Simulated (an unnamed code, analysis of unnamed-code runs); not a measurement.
# V_Br (+1) in a 90-atom cell of LiBr (Fm-3m), part 2 of 2

Wanted: the geometry of V_Br at charge +1 in LiBr (Fm-3m), and the states that it brings. We take a cell of 90 host atoms with 1 Br taken out.

unnamed code; plane-wave PAW DFT, PBE; relaxation and single points of a defect supercell at fixed charge in a uniform background.

So far: Starting point; Relaxation, PBE.

### Step 3. Single point on the relaxed structure

Level of this step: plane-wave PAW DFT, PBE; single point of a charged defect supercell on the structure relaxed with PBE (unnamed code).

This run also reports how far each state near the gap is spread.

File qp1.point/input.yaml:

```yaml
crystal:
  checkpoint: "../qp1.relax_smeared.run"
  host: checkpoint
total_charge: 1
basis:
  ecutwfc: 420
  xc_grid: 2
hamiltonian:
  xc: pbe
kpoints:
  mp_grid: { grid: [1, 1, 1] }
scf:
  occupations: { method: fermi_dirac, width: 0.01 }
  max_iter: 80
output:
  forces: true
  eigenvalues: true
  charged_corrections:
    epsilon: 3.56
    static_epsilon: 12.63
    defect_position: [0.5, 0.5, 0.5]
  eigenstates: { localisation: true }
  populations: true
  band_densities: [{ bands: [v1, v1] }, { bands: [c1, c1] }]
  write_density: true
  write_potential: true
  volumetric_format: npy
  elf: true
checkpoint:
  read: "../qp1.relax_smeared.run"
  write: "../qp1.point.run"
  compress: false
  write_wavefunctions: false
  write_every: 100000
```

On the command line:

```sh
dft run input.yaml --threads 4 --pin off --max-ram 7536MiB --backend cpu --events-out ev --progress --plain --runs-dir out
```

Numbers of over 12 decimals in the logs are rounded to 6 here.

Log:

```text
[...]
crystal.checkpoint: the structure is that of <dir>, a `relax` run, at its step 5: its result, under pbe at a charge of 1 e; 89 atoms read, 0 with a starting moment; crystal.structure_sha256 for this input is
[...]
Crystal: 89 atoms, lattice volume = 1880.800 Å³
Basis set: ecut = 420 eV, 36763 PW (Γ), exchange–correlation on 160×160×270 points (8 copies of the dense FFT grid, shifted against one another)
Bands: 310, of which v1, the nominal top of the filled ones, is band 221 counted from 1 (220 counted from 0)
Symmetry: 1 space group operations
[...]
k-points: 1
[...]
SCF iter   1: F=—  HF=-131810.509473 eV  |F-HF|=—  |Δ(HF+E_count)|=         —  Δρ=1.78e-6  dr2=8.25e-8  ethr=5.91e-11  ⟨swp⟩=4.0  Hψ=736  notcnv=0
[...]
SCF iter   2: F=-131810.509473 eV  HF=-131810.509473 eV  |F-HF|=2.23e-8  |Δ(HF+E_count)|=   2.65e-8  Δρ=9.89e-7  dr2=2.71e-8  ethr=1.87e-11  ⟨swp⟩=7.0  Hψ=1498  notcnv=0
SCF 1 converged in 2 iterations: F = -131810.509473 eV  dr2 = 2.71e-8
[...]
WARN: The input density's exchange-correlation potential varies sharply where the density is thin. Do not read a vacuum level from v_tot or v_xc, or from such a field of the output density. [...]
SCF converged after 2 iterations
Free energy (F): -131810.509473 eV
[...]
Internal energy: -131810.509473 eV  (E = F + TS)
E sigma→0 (E₀):  -131810.509473 eV
Fermi energy:    4.187431 eV
[...]
--- Forces (eV/Å), atoms counted from 1 ---
  atom   1  Li     0.00028092     0.00011238     0.00010056
  atom   2  Br    -0.00151131    -0.00160936     0.00198752
  [... 15 atoms left out ...]
  atom  18  Br     0.00300720     0.00136060    -0.00299090
  [... 19 atoms left out ...]
  atom  38  Br     0.00149083     0.00293581    -0.00296794
  [... 7 atoms left out ...]
  atom  46  Li    -0.00000977     0.00006750     0.00083960
  [... 6 atoms left out ...]
  atom  53  Br    -0.00140618    -0.00293350     0.00300756
  atom  54  Li    -0.00073645     0.00106517    -0.00009912
  [... 1 atom left out ...]
  atom  56  Li    -0.00172925     0.00038059     0.00020794
  [... 16 atoms left out ...]
  atom  73  Br    -0.00306299    -0.00108151     0.00244824
  atom  74  Li     0.00156656    -0.00042228     0.00042925
  [... 1 atom left out ...]
  atom  76  Li     0.00073865    -0.00175153    -0.00013587
  [... 7 atoms left out ...]
  atom  84  Li     0.00008873    -0.00011046    -0.00137782
  [... 5 atoms left out ...]
  max |Σ_I F_I| component: 1.08e-5 eV/Å
--- Charged-cell corrections in eV (Makov–Payne, q = +1.000 e, ε = 3.560 of the electrons, 12.630 with the ions) ---
[...]
E_corr1          = +0.444448  (monopole, q²α_M/2εL)
  F Makov-Payne    = n/a  (the rows are of the electrons' constant alone; dft place-levels tells what screens the charge)
[...]
--- Band table (eV) ---
[...]
--- Löwdin populations: 89 sites ---
  site symbol       q [e]
     0     Li      2.3744
     1     Br      7.5565
  [... 15 atoms left out ...]
    17     Br      7.5585
  [... 19 atoms left out ...]
    37     Br      7.5584
  [... 7 atoms left out ...]
    45     Li      2.3622
  [... 6 atoms left out ...]
    52     Br      7.5584
    53     Li      2.3622
  [... 1 atom left out ...]
    55     Li      2.3622
  [... 16 atoms left out ...]
    72     Br      7.5584
    73     Li      2.3622
  [... 1 atom left out ...]
    75     Li      2.3622
  [... 7 atoms left out ...]
    83     Li      2.3622
  [... 5 atoms left out ...]
  spilling = 0.006137 (of n_electrons = 442.000000)
--- Band densities, each state counted as filled ---
  window                                       electrons  max residual (eV)  cut levels
  bands: [v1, v1]                               2.000000             1.4e-9           1
  bands: [c1, c1]                               2.000000             4.7e-4           0
```

Elapsed: 6.7 s, on 4 threads of Intel Xeon Platinum 8488C (Sapphire Rapids), shared host; peak memory 2.1 GiB.

From eigenstates.tsv, first k-point; energies on the run's zero. The participation number counts the atoms that a state is spread over, of 89; bands count from 0.

| spin | band | energy (eV) | occupation | participation | largest share on | share |
| --- | --- | --- | --- | --- | --- | --- |
| both | 215 | 1.770 | 2.00 | 38.6 | Br6 | 0.06 |
| both | 216 | 1.800 | 2.00 | 40.8 | Br44 | 0.04 |
| both | 217 | 1.801 | 2.00 | 40.4 | Br53 | 0.04 |
| both | 218 | 1.876 | 2.00 | 49.9 | Br6 | 0.03 |
| both | 219 | 1.891 | 2.00 | 38.0 | Br81 | 0.04 |
| both | 220 | 1.892 | 2.00 | 37.5 | Br51 | 0.04 |
| both | 221 | 6.475 | 0.00 | 31.7 | Li54 | 0.06 |
| both | 222 | 7.173 | 0.00 | 60.3 | Li54 | 0.04 |
| both | 223 | 7.620 | 0.00 | 76.9 | Li29 | 0.02 |
| both | 224 | 7.677 | 0.00 | 80.2 | Li45 | 0.02 |
| both | 225 | 7.707 | 0.00 | 66.2 | Li41 | 0.02 |

Under PBE at the zone centre alone, the highest filled state is spread over 37 of 89 atoms, and the lowest empty one, 4.58 eV above it, is spread over 32 of 89 atoms.

Löwdin populations of the atoms near the centre, and their excess over far atoms of the same element, which can also hold differences between inequivalent host sites (the log counts sites from 0):

| atom | distance from the centre (Å) | electrons | excess |
| --- | --- | --- | --- |
| Li74 | 3.07 | 2.362 | -0.012 |
| Li76 | 3.07 | 2.362 | -0.012 |
| Li84 | 3.07 | 2.362 | -0.012 |
| Li46 | 3.07 | 2.362 | -0.012 |
| Li54 | 3.07 | 2.362 | -0.012 |
| Li56 | 3.07 | 2.362 | -0.012 |
| Br73 | 3.79 | 7.558 | 0.002 |
| Br38 | 3.79 | 7.558 | 0.002 |

Smooth density of the highest filled band in the ac plane at fractional y = 0.500, through the centre, with atoms of Br within 0.45 Å of it.

Values in units of 1e-3 Å⁻³, 13 rows by 16 columns, each cell a mean:
```
1.0 3.1 1.9 3.0 0.5 0.4 2.5 1.9 2.7 0.9 0.1 1.5 2.3 2.5 1.9 0.2
0.5 5.9 5.6 7.5 4.9 0.5 2.7 6.7 4.1 6.3 0.9 1.3 7.6 3.8 7.8 2.3
0.1 0.1 0.4 0.4 0.4 0.2 0.1 0.2 0.3 0.3 0.2 0.1 0.2 0.4 0.3 0.3
0.3 1.7 1.2 2.4 0.8 0.1 1.5 1.7 1.6 1.2 0.1 0.9 2.6 1.4 2.4 0.3
0.1 0.6 1.8 0.9 1.2 0.2 0.3 1.5 0.8 1.6 0.4 0.1 1.2 1.3 1.4 0.7
0.0 0.2 0.3 0.2 0.1 0.0 0.0 0.0 0.0 0.0 0.0 0.1 0.3 0.2 0.1 0.0
0.0 0.5 0.7 0.8 0.5 0.1 0.0 0.0 0.0 0.0 0.0 0.3 0.9 0.6 0.7 0.1
0.0 0.1 0.1 0.2 0.1 0.0 0.1 0.1 0.0 0.0 0.0 0.1 0.1 0.2 0.2 0.1
0.5 1.9 1.2 2.2 0.4 0.2 1.6 1.5 1.7 1.0 0.1 1.1 1.8 1.7 1.6 0.1
0.1 1.3 1.9 1.8 1.3 0.1 0.4 1.6 0.8 1.8 0.3 0.3 1.8 1.0 1.5 0.5
0.4 0.6 0.8 0.5 0.1 0.2 0.6 0.5 0.5 0.1 0.1 0.6 0.7 0.8 0.3 0.0
1.1 7.4 4.8 8.4 3.2 0.4 4.6 6.8 5.4 5.6 0.5 2.8 9.6 4.1 8.9 1.6
0.1 0.6 2.0 1.3 1.4 0.2 0.2 1.5 1.3 1.8 0.6 0.1 1.2 1.8 1.8 1.2
```
Columns run along a (11.7 Å), rows up along c (19.5 Å). Atoms in or near the plane, at fractional coordinates: Br at (0.16, 0.10), Br at (0.17, 0.30), Br at (0.17, 0.50), Br at (0.17, 0.69), Br at (0.17, 0.90), Br at (0.50, 0.10), Br at (0.50, 0.31), Br at (0.50, 0.69), Br at (0.50, 0.90), Br at (0.83, 0.10), Br at (0.82, 0.31), Br at (0.83, 0.50), Br at (0.83, 0.70), Br at (0.83, 0.90).

Smooth density of the lowest empty band in the ac plane at fractional y = 0.500, through the centre, with atoms of Br within 0.45 Å of it.

Values in units of 1e-2 Å⁻³, 13 rows by 16 columns, each cell a mean:
```
0.0 0.0 0.0 0.0 0.1 0.1 0.0 0.1 0.1 0.1 0.1 0.1 0.0 0.0 0.0 0.1
0.1 0.0 0.1 0.1 0.0 0.1 0.1 0.1 0.1 0.1 0.0 0.0 0.0 0.1 0.1 0.0
0.2 0.2 0.1 0.0 0.0 0.1 0.2 0.2 0.2 0.1 0.1 0.1 0.0 0.0 0.1 0.1
0.2 0.1 0.1 0.2 0.0 0.0 0.1 0.2 0.2 0.2 0.1 0.0 0.1 0.1 0.1 0.1
0.1 0.0 0.2 0.4 0.2 0.3 0.4 0.4 0.4 0.2 0.0 0.0 0.0 0.1 0.1 0.0
0.2 0.0 0.2 0.1 0.6 1.2 1.5 1.6 1.4 0.9 0.4 0.0 0.2 0.1 0.2 0.3
0.5 0.2 0.2 0.5 0.3 1.0 1.7 1.9 1.9 1.8 1.4 0.5 0.4 0.3 0.1 0.4
0.2 0.2 0.1 0.1 0.0 0.2 0.6 1.0 1.4 1.5 1.2 0.7 0.2 0.1 0.0 0.1
0.0 0.1 0.1 0.1 0.0 0.0 0.1 0.4 0.4 0.3 0.3 0.1 0.5 0.3 0.0 0.1
0.2 0.1 0.1 0.1 0.0 0.1 0.2 0.2 0.2 0.1 0.0 0.0 0.1 0.1 0.1 0.2
0.1 0.1 0.0 0.0 0.1 0.1 0.1 0.1 0.2 0.2 0.1 0.0 0.0 0.1 0.2 0.2
0.0 0.1 0.2 0.1 0.0 0.1 0.0 0.2 0.1 0.1 0.1 0.0 0.1 0.1 0.0 0.1
0.1 0.0 0.0 0.0 0.1 0.1 0.1 0.1 0.1 0.1 0.1 0.1 0.1 0.0 0.0 0.0
```
Columns run along a (11.7 Å), rows up along c (19.5 Å). Atoms in or near the plane, at fractional coordinates: Br at (0.16, 0.10), Br at (0.17, 0.30), Br at (0.17, 0.50), Br at (0.17, 0.69), Br at (0.17, 0.90), Br at (0.50, 0.10), Br at (0.50, 0.31), Br at (0.50, 0.69), Br at (0.50, 0.90), Br at (0.83, 0.10), Br at (0.82, 0.31), Br at (0.83, 0.50), Br at (0.83, 0.70), Br at (0.83, 0.90).

Electrostatic potential energy in the ac plane at fractional y = 0.500, through the centre, with atoms of Br within 0.45 Å of it. With pseudopotentials it is smooth inside the atoms' cores, unlike the true potential.

Values in eV, 13 rows by 16 columns, each cell a mean:
```
  7  -4 -16   1   7   7   2 -17  -6   6   7   5 -11 -12   4   7
  7  -3 -42 -43   0   7   4 -30 -51 -10   7   6 -15 -50 -28   5
  7   7   7   6   7   7   7   7   6   6   7   7   7   6   6   7
  7  -7 -41 -22   5   7  -1 -38 -30   2   7   5 -28 -42  -9   7
  7   6 -13 -28  -1   7   7  -8 -28  -7   7   7   2 -20 -15   5
  7   2  -4   5   7   7   7   7   7   7   7   5  -3   1   7   7
  7  -6 -52 -48   0   7   7   7   7   7   7   5 -30 -59 -21   6
  7   7   6   2   5   7   7   7   7   7   7   7   7   4   3   7
  6 -11 -33 -10   6   7  -1 -35 -24   3   7   3 -30 -30  -1   7
  7   2 -26 -32   1   7   6 -12 -32  -7   7   7  -5 -31 -14   6
  7   5   5   7   7   7   6   4   6   7   7   6   4   6   7   7
  7 -14 -57 -35   4   7   0 -48 -49  -5   7   5 -31 -57 -19   6
  7   7   0  -7   4   7   7   4  -7   0   7   7   6  -4  -4   6
```
Columns run along a (11.7 Å; values clipped at the 3rd and 97th percentile), rows up along c (19.5 Å). Atoms in or near the plane, at fractional coordinates: Br at (0.16, 0.10), Br at (0.17, 0.30), Br at (0.17, 0.50), Br at (0.17, 0.69), Br at (0.17, 0.90), Br at (0.50, 0.10), Br at (0.50, 0.31), Br at (0.50, 0.69), Br at (0.50, 0.90), Br at (0.83, 0.10), Br at (0.82, 0.31), Br at (0.83, 0.50), Br at (0.83, 0.70), Br at (0.83, 0.90).

From the caveats of place-levels on the PBE run of this state at the zone centre alone, each cut to its opening words:

- charge +1: its only k-point is the zone centre, where a defect's energies can be off by tenths of an eV or more
- charge +1: its displacements don't fall off away from the defect: farther atoms stand 0.034 Å off the host's places

### Step 4. Results

| Property | Result |
| --- | --- |
| charge | +1 |
| total moment | none, the run has no spin polarisation |
| energy gained in the first finished relaxation of this state as set up | 1.00 eV, from the randomly displaced start |
| largest displacement from the ideal sites | 0.32 Å |
| atoms nearest to the centre | Li 3.07, Li 3.07, Li 3.07, Li 3.07, Li 3.07, Li 3.07 Å |
| correction by place-levels, image charge and alignment (PBE) | -0.03 eV |
| highest filled state at the first k-point | spread over 37 of 89 atoms |
| lowest empty state at the first k-point | 4.58 eV above it, spread over 32 of 89 atoms |

In words: At charge +1 the cell relaxes by 1.00 eV from its start (a figure that depends in part on that start) in its first finished relaxation; after the last one (PBE) atoms stand up to 0.32 Å from the ideal sites; at the first k-point the highest filled state is spread over 37 of 89 atoms and the lowest empty one lies 4.58 eV above it. place-levels (PBE) holds charge +1 at 0 μB, and puts (+1/0) at 3.90 eV above the valence top, with a gap of 4.91 eV. The energy fell by 1.003 eV from the randomly displaced start; against the sites as typed, Li84 ends farthest off, by 0.32 Å, once the mean shift is taken out. Against a neutral run at the same places, place-levels reads the difference in charge as narrow (2.19 Å where it is widest against the cell, wide from 2.75 Å); the carrier so read can be that of either run. Keep in mind: sampling at the zone centre alone can move energies of charged and open-shell states by tenths of an eV or more in cells of this size; PBE makes the gap too small and tends to spread out bound carriers.

[Logs are printed without paths, hosts, clocks, repeated set-up lines and the standing remarks that a program may print on its own settings, such as how far it seeks lower states.]

[Hosts, paths, dates, database ids (printed as entryN), source tags and the programs' standing remarks are cut or masked in the printed files.]

[A defect's name tells the site on which it was built; relaxed atoms can leave that site.]

[For some hosts the program warned that the k-mesh of the response run may be too coarse for force constants and the static dielectric constant; such warnings are not shown here.]
